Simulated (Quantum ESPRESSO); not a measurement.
Entries from a set of simulations; values are calculated unless marked as measured. Some values are withheld and marked by numbers in brackets.

**MgAl2C2 (P-3m1): cell and dielectric tensors by ph.x**

Symmetry: P-3m1, No. 164, trigonal system. The conventional cell has a = 3.375 Å, b = 3.375 Å, c = 5.772 Å, α = 90.00°, β = 90.00°, γ = 120.00°. Nearest to Mg lie 6 C at 2.49 Å. Nearest to Al lie 4 C at 2.00 to 2.20 Å. Nearest to C lie 4 Al at 2.00 to 2.20 Å and 3 Mg at 2.49 Å. Farther neighbours are not listed.

```xyz
5
Lattice="3.3748 0.0000 0.0000 -1.6874 2.9226 0.0000 0.0000 0.0000 5.7723" Properties=species:S:1:pos:R:3 pbc="T T T"
Mg    0.0000    0.0000    0.0000
Al    1.6874    0.9742    2.0199
Al    0.0000    1.9484    3.7524
C     0.0000    1.9484    1.5540
C     1.6874    0.9742    4.2183
```

| Quantity | Value |
| --- | --- |
| method | Quantum ESPRESSO plane-wave DFT, PBEsol, GBRV 1.5 PBEsol potentials; DFPT dielectric tensors, Born charges and zone-centre modes of the host (and 1 further level or step) |
| program | Quantum ESPRESSO 7.5 |
| settings of one run | pp set GBRV 1.5 PBEsol, k points 8x8x4 Gamma-centred, cutoff 544.228 eV, 16 bands, valence Mg: 10.0, Al: 3.0, C: 4.0 e, potential kinds Mg: us, Al: us, C: us, cell from relaxed with Quantum ESPRESSO at this level in an earlier run |
| cost | 2 runs, 5.8 min in all on 4 MPI ranks of Intel Xeon Platinum 8259CL at 2.50GHz (Skylake/Cascade Lake), shared host (the runs of this entry) |
| electronic dielectric constant, mean | [1] |
| static dielectric constant, mean | 21.57 |
| lowest optical mode | 218 cm⁻¹ |
| highest optical mode without the long-range field | 651 cm⁻¹ |

Fill in the bracketed values.

[1] electronic dielectric constant, mean (MgAl2C2 (P-3m1)): 8.13. The electrons alone screen by 8.13 on average and the ions raise this to 21.57, so the ions give 62 % of the static constant.

[Logs are printed without paths, hosts, clocks, repeated set-up lines and the standing remarks that a program may print on its own settings, such as how far it seeks lower states.]

[Hosts, paths, dates, database ids (printed as entryN), source tags and the programs' standing remarks are cut or masked in the printed files.]
